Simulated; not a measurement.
**Magnetic state of Ni in Im-3m, not its usual structure from several starts**

Aim: find out whether Ni in Im-3m, not its usual structure carries moments, and which collinear order costs least.

Calculated with an electronic-structure code; PBEsol; plane-wave spin-polarised DFT, collinear, PAW, self-consistent single point; PAW set soft_1.

Most raw output is cut from this account.

This is not the structure that Ni takes at ambient pressure and room temperature (fcc); it is a model or a phase of other conditions.

### Step 1. Starting point

It takes space group Im-3m (No. 229, cubic). Conventional cell: a = 2.767 Å, b = 2.767 Å, c = 2.767 Å, α = 90.00°, β = 90.00°, γ = 90.00°. Nearest to Ni lie 8 Ni at 2.40 Å.

### Step 2. Start 1: ferro +

The density is converged from the given moments; the state reached depends on that start.

All moments start parallel, the simplest order.

Contents of input.yaml:

```yaml
crystal:
  lattice:
    - [-1.38371547, 1.38371547, 1.38371547]
    - [1.38371547, -1.38371547, 1.38371547]
    - [1.38371547, 1.38371547, -1.38371547]
  atoms:
    - { symbol: Ni, position: [0.0, 0.0, 0.0], spin: 1.0 }
magnetization:
  spin_polarized: true
kpoints:
  mp_grid: { grid: [20, 20, 20] }
hamiltonian:
  xc: pbesol
  pseudopotentials: { kind: paw, paw: { folder: soft_1 }, xc_functional: pbe }
scf:
  occupations: { method: fermi_dirac, width: 0.1 }
  lower_state_search: "off"
checkpoint:
  write: ground.run
  compress: false
  write_wavefunctions: false
  write_every: 100000
```

Command:

```console
$ dft run input.yaml --threads 4 --pin off --max-ram 8192MiB --backend cpu --events-out ev --progress --plain --runs-dir out
```

It took 1.7 s on 4 threads of Arm Neoverse V2, shared host; peak memory 0.29 GiB; 5.6 s of CPU time.

Site moment by atom:

| atom | site moment (μB) |
| --- | --- |
| Ni1 | 0.531 |

The run ends ferromagnetic, with moments up to 0.531 μB.

### Step 3. Start 2: antiferro q=(1/2,1/2,1/2) +−

Wavevectors q are in fractions of the reciprocal vectors of the first cell as typed.

Now an order with opposed moments, at the same cutoff and smearing.

The cell is doubled to 2 atoms to hold this order.

input.yaml, the sections that differ from step 2:

```yaml
crystal:
  lattice:
    - [-2.76743094, 2.76743094, 2.76743094]
    - [0.0, 0.0, 2.76743094]
    - [0.0, 2.76743094, 0.0]
  atoms:
    - { symbol: Ni, position: [0.0, 0.0, 0.0], spin: 1.0 }
    - { symbol: Ni, position: [0.5, 0.0, 0.0], spin: -1.0 }
kpoints:
  mp_grid: { grid: [10, 20, 20] }
# magnetization, hamiltonian, scf, checkpoint: as in step 2
```

The job ended after 2.1 s (4 threads; peak memory 0.35 GiB; 7.5 s of CPU time).

The site moment vanishes on all atoms.

The run ends non-magnetic by the rule used here (no moment over 0.15 μB; the largest is 0.000), 6.05 meV an atom above the first run in free energy.

### Step 4. Start 3: antiferro q=(0,0,1/2) +−

This order needs a doubled cell of 2 atoms.

This run holds the same structure in another cell (a 4.793 → 2.397 Å, b 2.767 → 2.397 Å, c 2.767 → 4.793 Å, α 90.0 → 109.5°, β 54.7 → 109.5°, γ 54.7 → 109.5°).

input.yaml, the sections that differ from step 3:

```yaml
crystal:
  lattice:
    - [-1.38371547, 1.38371547, 1.38371547]
    - [1.38371547, -1.38371547, 1.38371547]
    - [2.76743094, 2.76743094, -2.76743094]
  atoms:
    - { symbol: Ni, position: [0.0, 0.0, 0.0], spin: 1.0 }
    - { symbol: Ni, position: [0.0, 0.0, 0.5], spin: -1.0 }
kpoints:
  mp_grid: { grid: [20, 20, 10] }
# magnetization, hamiltonian, scf, checkpoint: as in step 3
```

It took 7.6 s on 4 threads; peak memory 0.59 GiB.

The site moment vanishes on all atoms.

The run ends non-magnetic by the rule used here (no moment over 0.15 μB; the largest is 0.000), 6.05 meV an atom above the first run in free energy.

### Step 5. The states side by side

Lowest of the starts tried; no proof of the ground state; «order kept» is no where a typed moment turned over or fell under 0.15 μB. Ranking, by row:

| typed order | final state | order kept | energy over the lowest (meV an atom) | energy (meV a magnetic atom) | largest moment (μB) | net moment (μB a cell) | atoms |
| --- | --- | --- | --- | --- | --- | --- | --- |
| ferro + | ferromagnetic | yes | 0 | 0 | 0.531 | 0.507 | 1 |
| antiferro q=(0,0,1/2) +- | non-magnetic | no | 6.053 | 6.053 | 0 | 0 | 2 |
| antiferro q=(1/2,1/2,1/2) +- | non-magnetic | no | 6.053 | 6.053 | 0 | 0 | 2 |

### Step 6. What came out

```
lowest state found                : ferromagnetic (typed ferro +)
largest site moment in that state : 0.531 μB
net moment a cell in that state   : 0.51 μB
next state                        : non-magnetic, 6.05 meV a magnetic atom higher
```

What this shows: Of the runs that finished, the ferromagnetic state from the start «ferro +» lies lowest, with moments up to 0.531 μB, 6.1 meV a magnetic atom below the next, a non-magnetic state. That difference is the free energy gained by forming the moments at this smearing; at zero width it is larger. 2 of 3 starts lost or turned typed moments, so their energies belong to the state reached, not the one typed. These are free energies at a smearing of 0.1 eV; extrapolated to zero width the step to the next state is 9.26 meV a magnetic atom.

Caveats: Only free energies at a smearing of 0.1 eV are compared; with states at the Fermi level the differences shift at zero width. Only 2 distinct end states were reached, which is no proof of the ground state: further patterns and wavevectors are not in the ranking. The cell is a computed entry of a database, at its computed volume; whether it is the phase that this substance takes at low temperature was not checked, so the results belong to this structure alone. The program's own search for lower states was off in the run that this rests on.

[Logs and program files are shortened in this print: banners, set-up blocks, solver, clock and traceback lines can be left out without a mark of their own.]

[Logs are printed without paths, hosts, clocks, repeated set-up lines and the standing remarks that a program may print on its own settings, such as how far it seeks lower states.]

[Hosts, paths, dates, database ids (printed as entryN), source tags and the programs' standing remarks are cut or masked in the printed files.]

[Where a cell is said to come from a database of computed structures, the database is the Materials Project.]
